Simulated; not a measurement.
# AlAu (Pm-3m): following an unstable mode, part 2 of 2

Wanted: the energy along a soft mode of AlAu (Pm-3m) and the structure at the end.

DFT PBEsol, scalar-relativistic, plane waves, PAW; PAW set soft_1.

So far, highest frequency on the path or at a solved wavevector (cm⁻¹): step 2 (response at finite wavevector) 283. Also lowest frequency on the path (cm⁻¹): step 2 -42.5.

**5. Energy along the mode, all amplitudes (two of the runs are shown above)**

An imaginary frequency means negative curvature, so the energy should fall and then rise again as anharmonic terms take over.

Numbers from this step:

- depth at the lowest point sampled: 2.862 meV/atom
- largest atomic shift at that point: 0.14 Å

Table of energy from the parent by largest atomic shift:

```tsv
largest atomic shift (Å)	energy from the parent (meV/atom)
0.0000	0
0.0400	-0.57
0.0800	-1.97
0.1400	-2.86
0.2200	9.47
```

Displacement at unit largest shift by atom:

```tsv
atom	x (Å)	y (Å)	z (Å)	size
Al1	0.000	0.985	-0.171	1.000
Al2	0.000	-0.985	0.171	1.000
Au3	0.000	0.168	-0.967	0.981
Au4	0.000	-0.168	0.967	0.981
```

The lowest of the steps tried is at 0.14 Å, 2.86 meV/atom below the parent; the bottom of the well need not coincide with a step.

**6. Relaxation from the frozen mode**

Starting from the lowest point found, all atoms and the cell are let go, so that strain and other modes of the same symmetry can join in.

Contents of input.yaml:

```yaml
crystal:
  lattice:
    - [-3.1773803787, 0.0, 0.0]
    - [0.0, -3.1773803787, -3.1773803787]
    - [0.0, -3.1773803787, 3.1773803787]
  atoms:
    - { symbol: Al, position: [0.0, -0.0179282322, -0.0254810589] }
    - { symbol: Al, position: [0.0, 0.5179282322, 0.5254810589] }
    - { symbol: Au, position: [0.5, 0.0175920113, 0.4749968057] }
    - { symbol: Au, position: [0.5, 0.4824079887, 0.0250031943] }
kpoints:
  mp_grid: { grid: [14, 10, 10] }
hamiltonian:
  xc: pbesol
  pseudopotentials: { kind: paw, paw: { folder: soft_1 }, xc_functional: pbe }
scf:
  occupations: { method: methfessel_paxton, width: 0.2 }
output:
  forces: true
  stress: true
  eigenvalues: true
relax:
  adjacent_minimum: "off"
  f_tol: 0.002
  max_steps: 120
  cell: { stress_tol: 0.03 }
```

The run is started by

```sh
> dft run input.yaml --threads 4 --pin off --max-ram 10240MiB --backend cpu --events-out ev --progress --plain --runs-dir out
```

Numbers of over 12 decimals in the logs are rounded to 6 here.

What it wrote:

```text
[...]
Crystal: 4 atoms, lattice volume = 64.156 Å³
Basis set: ecut = 420 eV, 1243 PW (Γ), exchange–correlation on 48×64×64 points (8 copies of the dense FFT grid, shifted against one another)
Bands: 27, of which v1, the nominal top of the filled ones, is band 22 counted from 1 (21 counted from 0)
Symmetry: 4 space group operations
[...]
k-points: 416 of 1400
[...]
SCF iter   1: F=—  HF=-27070.720376 eV  |F-HF|=—  |Δ(HF+E_count)|=         —  Δρ=1.13e-1  dr2=1.12e1  ethr=3.10e-3  ⟨swp⟩=4.7  Hψ=41603  notcnv=0
[...]
SCF iter   8: F=-27067.933536 eV  HF=-27067.933536 eV  |F-HF|=2.49e-9  |Δ(HF+E_count)|=   1.34e-8  S|Δr|=    0.00e0  Δρ=2.08e-6  dr2=4.51e-9  ethr=1.43e-10  ⟨swp⟩=2.0  Hψ=35626  notcnv=0
SCF 1 converged in 8 iterations: F = -27067.933536 eV  dr2 = 4.51e-9
[...]
relax step   1: F+E_penalty+E_count = -27067.93353564 eV  Δ(F+E_penalty+E_count) = +0.000e0 eV  max|allowed force component| = 4.851e-2 eV/Å  Δτ_max = 0.0000 Å  P = -0.128 GPa  Ω = 64.156 Å³  (8 SCF iters, dr2 threshold 1.00e-7 eV, accepted)
Crystal: 4 atoms, lattice volume = 63.936 Å³
Basis set: ecut = 420 eV, 1239 PW (Γ), exchange–correlation on 48×64×64 points (8 copies of the dense FFT grid, shifted against one another)
[...]
SCF iter   5: F=-27067.960910 eV  HF=-27067.960910 eV  |F-HF|=2.47e-8  |Δ(HF+E_count)|=   2.99e-6  S|Δr|=    0.00e0  Δρ=2.00e-5  dr2=1.64e-7  ethr=9.09e-10  ⟨swp⟩=3.8  Hψ=49784  notcnv=0
SCF 2 converged in 5 iterations: F = -27067.960910 eV  dr2 = 1.64e-7
relax step   2: F+E_penalty+E_count = -27067.96091037 eV  Δ(F+E_penalty+E_count) = -2.737e-2 eV  max|allowed force component| = 8.093e-2 eV/Å  Δτ_max = 0.0103 Å  P = +0.080 GPa  Ω = 63.936 Å³  energy of the carried Pulay correction = +5.522e-5 eV  (5 SCF iters, dr2 threshold 4.00e-7 eV, accepted)
Crystal: 4 atoms, lattice volume = 63.517 Å³
[...]
SCF iter   6: F=-27067.964043 eV  HF=-27067.964043 eV  |F-HF|=1.84e-7  |Δ(HF+E_count)|=   1.79e-6  S|Δr|=    0.00e0  Δρ=2.47e-5  dr2=3.91e-7  ethr=9.09e-10  ⟨swp⟩=4.0  Hψ=53174  notcnv=0
SCF 3 converged in 6 iterations: F = -27067.964043 eV  dr2 = 3.91e-7
relax step   3: F+E_penalty+E_count = -27067.96404285 eV  Δ(F+E_penalty+E_count) = -3.132e-3 eV  max|allowed force component| = 9.446e-2 eV/Å  Δτ_max = 0.0739 Å  P = +0.778 GPa  Ω = 63.517 Å³  energy of the carried Pulay correction = +1.610e-4 eV  (6 SCF iters, dr2 threshold 4.00e-7 eV, accepted)
[... from here on, the SCF cycles and remarks between the steps are left out ...]
relax step   4: F+E_penalty+E_count = -27067.99994341 eV  Δ(F+E_penalty+E_count) = -3.590e-2 eV  max|allowed force component| = 6.420e-2 eV/Å  Δτ_max = 0.0523 Å  P = -0.555 GPa  Ω = 64.069 Å³  energy of the carried Pulay correction = +2.180e-5 eV  (6 SCF iters, dr2 threshold 4.00e-7 eV, accepted)
relax step   5: F+E_penalty+E_count = -27068.00029646 eV  Δ(F+E_penalty+E_count) = -3.530e-4 eV  max|allowed force component| = 6.643e-2 eV/Å  Δτ_max = 0.0012 Å  P = -0.583 GPa  Ω = 64.083 Å³  energy of the carried Pulay correction = +1.835e-5 eV  (3 SCF iters, dr2 threshold 4.00e-7 eV, accepted)
relax step   6: F+E_penalty+E_count = -27067.97298698 eV  Δ(F+E_penalty+E_count) = +2.731e-2 eV  max|allowed force component| = 1.830e-1 eV/Å  Δτ_max = 0.1060 Å  P = +2.518 GPa  Ω = 63.135 Å³  energy of the carried Pulay correction = +2.581e-4 eV  (7 SCF iters, dr2 threshold 4.00e-7 eV, rejected (line search))
relax step   7: F+E_penalty+E_count = -27068.00623717 eV  Δ(F+E_penalty+E_count) = -5.941e-3 eV  max|allowed force component| = 7.319e-2 eV/Å  Δτ_max = 0.0444 Å  P = -0.054 GPa  Ω = 63.783 Å³  energy of the carried Pulay correction = +9.380e-5 eV  (10 SCF iters, accepted)
relax step   8: F+E_penalty+E_count = -27068.01186934 eV  Δ(F+E_penalty+E_count) = -5.632e-3 eV  max|allowed force component| = 2.087e-2 eV/Å  Δτ_max = 0.0164 Å  P = +0.057 GPa  Ω = 63.742 Å³  energy of the carried Pulay correction = +1.040e-4 eV  (5 SCF iters, dr2 threshold 4.00e-7 eV, accepted)
relax step   9: F+E_penalty+E_count = -27068.01205098 eV  Δ(F+E_penalty+E_count) = -1.816e-4 eV  max|allowed force component| = 2.232e-2 eV/Å  Δτ_max = 0.0082 Å  P = -0.402 GPa  Ω = 64.025 Å³  energy of the carried Pulay correction = +3.284e-5 eV  (5 SCF iters, dr2 threshold 1.12e-7 eV, accepted)
relax step  10: F+E_penalty+E_count = -27068.01222731 eV  Δ(F+E_penalty+E_count) = -1.763e-4 eV  max|allowed force component| = 2.748e-2 eV/Å  Δτ_max = 0.0124 Å  P = +0.134 GPa  Ω = 63.809 Å³  energy of the carried Pulay correction = +8.720e-5 eV  (5 SCF iters, dr2 threshold 4.00e-7 eV, accepted)
relax step  11: F+E_penalty+E_count = -27068.01258656 eV  Δ(F+E_penalty+E_count) = -3.593e-4 eV  max|allowed force component| = 1.793e-3 eV/Å  Δτ_max = 0.0068 Å  P = +0.002 GPa  Ω = 63.847 Å³  energy of the carried Pulay correction = +7.760e-5 eV  (5 SCF iters, dr2 threshold 1.27e-7 eV, accepted)
relax step  12: F+E_penalty+E_count = -27068.01259374 eV  Δ(F+E_penalty+E_count) = -7.181e-6 eV  max|allowed force component| = 4.628e-4 eV/Å  Δτ_max = 0.0004 Å  P = -0.024 GPa  Ω = 63.855 Å³  energy of the carried Pulay correction = +7.556e-5 eV  (5 SCF iters, dr2 threshold 3.23e-9 eV, accepted)
relax step  13: F+E_penalty+E_count = -27068.01259961 eV  Δ(F+E_penalty+E_count) = -5.863e-6 eV  max|allowed force component| = 1.851e-4 eV/Å  Δτ_max = 0.0002 Å  P = +0.003 GPa  Ω = 63.839 Å³  energy of the carried Pulay correction = +7.957e-5 eV  (5 SCF iters, dr2 threshold 2.26e-9 eV, accepted)
Basis set: ecut = 420 eV, 1241 PW (Γ), exchange–correlation on 40×64×64 points (8 copies of the dense FFT grid, shifted against one another)
[...]
SCF iter   6: F=-27068.012872 eV  HF=-27068.012872 eV  |F-HF|=7.28e-12  |Δ(HF+E_count)|=    0.00e0  S|Δr|=    0.00e0  Δρ=5.44e-8  dr2=2.21e-12  ethr=1.00e-12  ⟨swp⟩=5.0  Hψ=42898  notcnv=0
SCF 14 converged in 6 iterations: F = -27068.012872 eV  dr2 = 2.21e-12
relax step  14: F+E_penalty+E_count = -27068.01287197 eV  Δ(F+E_penalty+E_count) = -2.724e-4 eV  max|allowed force component| = 1.188e-4 eV/Å  Δτ_max = 0.0000 Å  P = +0.004 GPa  Ω = 63.839 Å³  stress off target by 1.28e-2 GPa  SCF on the basis re-selected at this cell (its energy is not comparable with the rows above)  (6 SCF iters)
basis re-selected at this cell: Δ(F+E_penalty+E_count) = -2.724e-4 eV, ΔP = +0.001 GPa vs the last step (what re-selecting the basis moved, of the pressure what is left beyond the Pulay correction that the steps carried, after the strain that the cell walked since its last selection, with what the two solves' SCF thresholds leave and, on support functions, any second-order correction that the steps lacked; it is no measure of the basis error at this ecutwfc). The dense FFT grid was sized anew with the basis: this SCF ran on 20×32×32 points, the steps before it on 24×32×32, so part of this shift can come from that change (see relax.cell in the input reference). [rest of the remark cut]
SCF converged after 6 iterations
[...]
Free energy (F): -27068.012872 eV
[...]
Internal energy: -27068.013389 eV  (E = F + TS)
E sigma→0 (E₀):  -27068.013001 eV
Entropy (-TS):   0.000517 eV (0.129 meV/atom)
Fermi energy:    16.055252 eV
[...]
--- Forces (eV/Å), atoms counted from 1 ---
  atom   1  Al     0.00000000    -0.00011880     0.00008933
  atom   2  Al     0.00000000     0.00011880    -0.00008933
  atom   3  Au     0.00000000     0.00003083     0.00001930
  atom   4  Au     0.00000000    -0.00003083    -0.00001930
  max |Σ_I F_I| component: 0.00e0 eV/Å
--- Stress (GPa, compression-positive) ---
       -0.007948       0.000000       0.000000
        0.000000       0.009992       0.002538
        0.000000       0.002538       0.010484
  P = ⅓ Tr σ = 0.0042 GPa (0.042 kbar)
--- Band table (eV; the first three rows and the last of 416) ---
  k-point 0: bands = [... 18 lower, 11.5576, 11.8966, 12.5628, 13.8255, 16.1979, 18.3799, 18.7262, 20.8912, ... 1 higher]
  k-point 1: bands = [... 18 lower, 11.5078, 12.0175, 12.3524, 14.3362, 16.4394, 17.9846, 18.4742, 21.0075, ... 1 higher]
  k-point 2: bands = [... 18 lower, 11.3588, 11.4805, 12.9951, 14.7843, 17.0348, 17.5518, 17.8660, 21.3494, ... 1 higher]
  k-point 415: bands = [... 18 lower, 12.7239, 12.7239, 12.8718, 12.8718, 15.3460, 15.3461, 16.9583, 16.9584, ... 1 higher]
--- Relaxed structure (13 steps of the walk, 12 accepted, 1 SCFs on fresh bases) ---
  F+E_penalty+E_count = -27068.01287197 eV   max|allowed force component| = 1.188e-4 eV/Å   (the final SCF, on the basis selected at the relaxed cell)
  cell:  # Å, volume = 63.8394 Å³
    - [-2.968769, 0.0, 0.0]
    - [0.0, -3.309321, -3.309309]
    - [0.0, -3.248967, 3.248956]
  atoms:
    - { symbol: Al, position: [-0.0, -3.250488224311454e-6, -0.048674] }
    - { symbol: Al, position: [0.0, 0.500003, 0.548674] }
    - { symbol: Au, position: [0.5, 2.659826520479136e-6, 0.449830] }
    - { symbol: Au, position: [0.5, 0.499997, 0.050170] }
```

Wall time 62 s (4 threads of Intel Xeon 6975P-C (Granite Rapids), shared host); peak memory 0.84 GiB.

Relaxation path:

```tsv
step	energy less that of the first step (eV)	largest force component (eV/Å)	pressure (GPa)	volume (Å³)
1	0.0000	0.0485	-0.13	64.16
2	-0.0274	0.0809	0.08	63.94
3	-0.0305	0.0945	0.78	63.52
4	-0.0664	0.0642	-0.55	64.07
5	-0.0668	0.0664	-0.58	64.08
6	-0.0395	0.1830	2.52	63.13
7	-0.0727	0.0732	-0.05	63.78
8	-0.0783	0.0209	0.06	63.74
9	-0.0785	0.0223	-0.40	64.03
10	-0.0787	0.0275	0.13	63.81
11	-0.0791	0.0018	0.00	63.85
12	-0.0791	0.0005	-0.02	63.86
13	-0.0791	0.0002	0.00	63.84
14*	-0.0793	0.0001	0.00	63.84
```

Relaxation steps marked * repeat the geometry before them on a plane-wave basis chosen anew for their cell, so energy and pressure can jump there. Relaxation step 6 was tried and not accepted.

Forces are held to the 4 operations that the run works with; a distortion that breaks them can't arise in this run.

```tsv
cell as run	before	after	change
a (Å)	3.177	2.969	-6.6 %
b (Å)	4.493	4.680	+4.2 %
c (Å)	4.493	4.595	+2.3 %
volume (Å³/atom)	16.04	15.96	-0.5 %
```

The atoms that moved most (Å, as changes of fractional coordinates times the final cell):

```tsv
atom	dx	dy	dz	length
Au3	0.000	0.140	-0.024	0.142
Au4	0.000	-0.140	0.024	0.142
Al1	0.000	0.016	-0.135	0.136
Al2	0.000	-0.016	0.135	0.136
```

The relaxed structure:

```xyz
4
Lattice="-2.9688 0.0000 0.0000 0.0000 -3.3093 -3.3093 0.0000 -3.2490 3.2490" Properties=species:S:1:pos:R:3 pbc="T T T"
Al    0.0000    0.1582   -0.1581
Al    0.0000   -3.4373    0.1280
Au   -1.4844   -1.4615    1.4615
Au   -1.4844   -1.8177   -1.4916
```

This step gave:

```yaml
pressure: 0.004176 GPa
volume_per_atom: 15.96 Å³
```

The distorted start has space group P2/m; the relaxation ends in Pmma.

**7. The new phase in its own primitive cell**

The relaxed structure is symmetrised, reduced to its primitive cell and relaxed tightly, as its phonons need.

input.yaml, the sections that differ from step 6:

```yaml
crystal:
  lattice:
    - [4.6800779691, 0.0, 0.0]
    - [0.0, 2.9687690267, 0.0]
    - [0.0, 0.0, 4.5947253981]
  atoms:
    - { symbol: Al, position: [0.75, 0.0, 0.798674426] }
    - { symbol: Al, position: [0.25, 0.0, 0.201325574] }
    - { symbol: Au, position: [0.75, 0.5, 0.3001704416] }
    - { symbol: Au, position: [0.25, 0.5, 0.6998295584] }
kpoints:
  mp_grid: { grid: [10, 14, 10] }
relax:
  adjacent_minimum: "off"
  f_tol: 0.001
  max_steps: 60
  cell: { stress_tol: 0.01 }
# hamiltonian, scf, output: as in step 6
```

What it wrote:

```text
[...]
Crystal: 4 atoms, lattice volume = 63.839 Å³
Basis set: ecut = 420 eV, 1241 PW (Γ), exchange–correlation on 64×40×64 points (8 copies of the dense FFT grid, shifted against one another)
Bands: 27, of which v1, the nominal top of the filled ones, is band 22 counted from 1 (21 counted from 0)
Symmetry: 8 space group operations
[...]
k-points: 288 of 1400
[...]
--- Relaxed structure (2 steps of the walk, 2 accepted, 1 SCFs on fresh bases) ---
[...]
cell:  # Å, volume = 63.8427 Å³
    - [4.680561, 0, 0]
    - [0, 2.968413, 0]
    - [0, 0, 4.595038]
  atoms:
    - { symbol: Al, position: [0.75, 0.0, 0.798678] }
    - { symbol: Al, position: [0.25, 0, 0.201322] }
    - { symbol: Au, position: [0.75, 0.500000, 0.300178] }
    - { symbol: Au, position: [0.25, 0.500000, 0.699822] }
[key lines of the parts left out:]
SCF converged after 5 iterations
Free energy (F): -27068.012873 eV
Fermi energy:    16.054569 eV
P = ⅓ Tr σ = -0.0025 GPa (-0.025 kbar)
```

It took 9.3 s on 4 threads; peak memory 0.7 GiB.

Little changed from the start: no atom moved by 0.005 Å and no cell edge by 0.1 %.

Numbers from this step:

```
pressure : -0.002533 GPa
```

The largest force component left is 0.060 meV/Å and the pressure is -0.003 GPa, within the tolerances set. The cell now holds 15.96 Å³/atom.

**8. Modes of the new phase, k-mesh 10×14×10**

A relaxed structure may still be a saddle point, so its zone-centre modes are computed. No field response is asked, since the mesh shows no gap.

input.yaml, the sections that differ from step 7:

```yaml
crystal:
  lattice:
    - [4.68056109, 0.0, 0.0]
    - [0.0, 2.9684132227, 0.0]
    - [0.0, 0.0, 4.5950380232]
  atoms:
    - { symbol: Al, position: [0.75, 0.0, 0.7986777465] }
    - { symbol: Al, position: [0.25, 0.0, 0.2013222535] }
    - { symbol: Au, position: [0.75, 0.5, 0.300177502] }
    - { symbol: Au, position: [0.25, 0.5, 0.699822498] }
output:
  eigenvalues: true
phonons:
  method: dfpt
# kpoints, hamiltonian, scf: as in step 7
# relax: removed
```

What it wrote:

```text
zone centre: on kpoints.mp_grid the ground state, and the responses unless they are solved on pairs of k-points, stand on 288 of the mesh's 1400 k-points, reduced under 4 symmetry operations, with k and −k counted as one. Each operation leaves every solved displacement unchanged or reverses it
[...]
Crystal: 4 atoms, lattice volume = 63.843 Å³
Basis set: ecut = 420 eV, 1241 PW (Γ), exchange–correlation on 64×40×64 points (8 copies of the dense FFT grid, shifted against one another)
Bands: 27, of which v1, the nominal top of the filled ones, is band 22 counted from 1 (21 counted from 0)
Symmetry: 8 space group operations
k-points: 288 of 1400 (irreducible under 4 space group operations, time reversal used)
[...]
SCF iter   1: F=—  HF=-27071.020644 eV  |F-HF|=—  |Δ(HF+E_count)|=         —  Δρ=1.16e-1  dr2=1.25e1  ethr=3.10e-3  ⟨swp⟩=4.9  Hψ=29148  notcnv=0
[...]
SCF iter  11: F=-27068.012873 eV  HF=-27068.012873 eV  |F-HF|=7.28e-12  |Δ(HF+E_count)|=  1.09e-11  S|Δr|=    0.00e0  Δρ=3.10e-8  dr2=6.61e-13  ethr=1.00e-12  ⟨swp⟩=7.4  Hψ=34669  notcnv=0
[...]
SCF 1 converged in 11 iterations: F = -27068.012873 eV  dr2 = 6.61e-13
[...]
DFPT response loops at Γ: preconditioner auto → Kerker (q_TF=auto, 2.564 Å⁻¹) (partly filled bands, converged f_vac=0.000); β = 1.00, the filter's whole step (`scf.mixing.beta` (0.50) is not read by the response loops under this deck's `scf.mixing.preconditioner`; to damp them name `kerker` or `kerker_dos`, under which they read `scf.mixing.beta`, and type it under 1.00, their step now; both keys bind the ground state too); Broyden in place of MSR1
SCF converged after 11 iterations
[...]
Free energy (F): -27068.012873 eV
[...]
Internal energy: -27068.013367 eV  (E = F + TS)
E sigma→0 (E₀):  -27068.012997 eV
Entropy (-TS):   0.000494 eV (0.124 meV/atom)
Fermi energy:    16.054569 eV
[...]
--- Band table (eV; the first three rows and the last of 288) ---
  k-point 0: bands = [... 18 lower, 11.5560, 11.8951, 12.5614, 13.8230, 16.1953, 18.3769, 18.7237, 20.8945, ... 1 higher]
  k-point 1: bands = [... 18 lower, 11.5074, 12.0160, 12.3508, 14.3337, 16.4370, 17.9815, 18.4718, 21.0108, ... 1 higher]
  k-point 2: bands = [... 18 lower, 11.3573, 11.4801, 12.9934, 14.7817, 17.0321, 17.5491, 17.8638, 21.3526, ... 1 higher]
  k-point 287: bands = [... 18 lower, 12.7232, 12.7232, 12.8717, 12.8717, 15.3466, 15.3466, 16.9574, 16.9574, ... 1 higher]
--- Phonons (Γ-DFPT): 6 representative perturbations + reference, on 288 of 1400 k-points (Σ response iterations 20) ---
  k mesh reduced under 4 symmetry operations, with k and −k counted as one. Each operation leaves every solved displacement unchanged or reverses it
  ASR residual: 5.934e-5 → 0.000e0 eV/Å²; symmetrization residual: 8.597e-6 eV/Å²
  ASR residual per site (eV/Å²): 1.48e-5 1.48e-5 5.93e-5 5.93e-5
  Γ frequencies (cm⁻¹): -26.25 0.00 0.00 0.00 67.56 69.32 129.20 133.34 144.82 204.01 225.60 266.19
  non-analytic LO–TO correction: not included (Born effective charges unavailable; polar crystals: no LO–TO splitting at Γ)
```

It took 38 s on 4 threads; peak memory 1.5 GiB; 2.3 min of CPU time.

Numbers from this step:

- sum-rule residual before enforcement: 5.93e-5 eV/Å²
- point group: mmm
- highest optical mode at the zone centre (no LO-TO term): 266.2 cm⁻¹
- lowest optical zone-centre mode: -26.25 cm⁻¹

Patterns of degenerate modes are one choice out of their space. The modes at Γ (shares of kinetic energy by element, %) (negative means imaginary):

```tsv
mode	frequency (cm⁻¹)	symmetry	Al %	Au %
1	-26.2	B3g	2	98
2	0.0	acoustic	12	88
3	0.0	acoustic	12	88
4	0.0	acoustic	12	88
5	67.6	Ag	7	93
6	69.3	B2g	10	90
7	129.2	B3u	88	12
8	133.3	B2u	88	12
9	144.8	B3g	98	2
10	204.0	B1u	88	12
11	225.6	B2g	90	10
12	266.2	Ag	93	7
```

Displacements in mode 1 (-26.2 cm⁻¹), the largest set to 1:
```
Al1  0.00  0.34  0.00
Al2  0.00 -0.34  0.00
Au3  0.00  1.00  0.00
Au4  0.00 -1.00  0.00
```

Displacements in mode 10 (204.0 cm⁻¹), the largest set to 1:
```
Al1  0.00  0.00  1.00
Al2  0.00  0.00  1.00
Au3  0.00  0.00 -0.14
Au4  0.00  0.00 -0.14
```

Before it was imposed, the acoustic sum rule was missed by 5.9e-5 eV/Å². Small misses are needed for a sound result but don't prove that mesh and cutoff are converged. The lowest optical mode is imaginary, 26.2i cm⁻¹, so the energy falls along it.

**9. What came out**

| Quantity | Value |
| --- | --- |
| unstable mode of the parent | q = (0, -0.5, -0.5), 42i cm⁻¹ |
| depth at the lowest point sampled | 2.86 meV/atom |
| largest atomic shift at that point | 0.14 Å |
| space group reached (within 0.01 Å) | Pmma |
| energy gained over the parent (first relaxation, on the mesh of the frozen mode) | 22.7 meV/atom |
| volume per atom, phase reached | 16.0 Å³ |
| lowest optical zone-centre mode, phase reached | -26.2 cm⁻¹ |
| highest optical mode at the zone centre (no LO-TO term), phase reached | 266 cm⁻¹ |

What this shows: Along this mode the structure falls into Pmma, 22.7 meV/atom below the parent. At the parent's cell the well is 2.862 meV/atom deep on the steps tried, with its lowest point at a shift of 0.14 Å. Relaxing atoms and cell changes the gain by +19.87 meV/atom against the lowest step (energies at zero smearing). Most of the total comes from this relaxation. The new phase still has an imaginary mode at the zone centre of its cell, so it is a saddle point on the way to a lower structure. Of the 4 patterns followed to their end from this parent, this one ends 2.26 meV/atom above the lowest, P4/nmm. Each path keeps the symmetry of its pattern, so a lower phase may lie along a pattern not tried. With no gap, or one that is small against the smearing, the frequencies hang on the k mesh and the smearing, most of all near Kohn anomalies. Spin-orbit coupling is left out, which can matter for the heavy elements here. The PAW files were made for PBE and serve the other functionals too.

[Logs are printed without paths, hosts, clocks, repeated set-up lines and the standing remarks that a program may print on its own settings, such as how far it seeks lower states.]

[Hosts, paths, dates, database ids (printed as entryN), source tags and the programs' standing remarks are cut or masked in the printed files.]
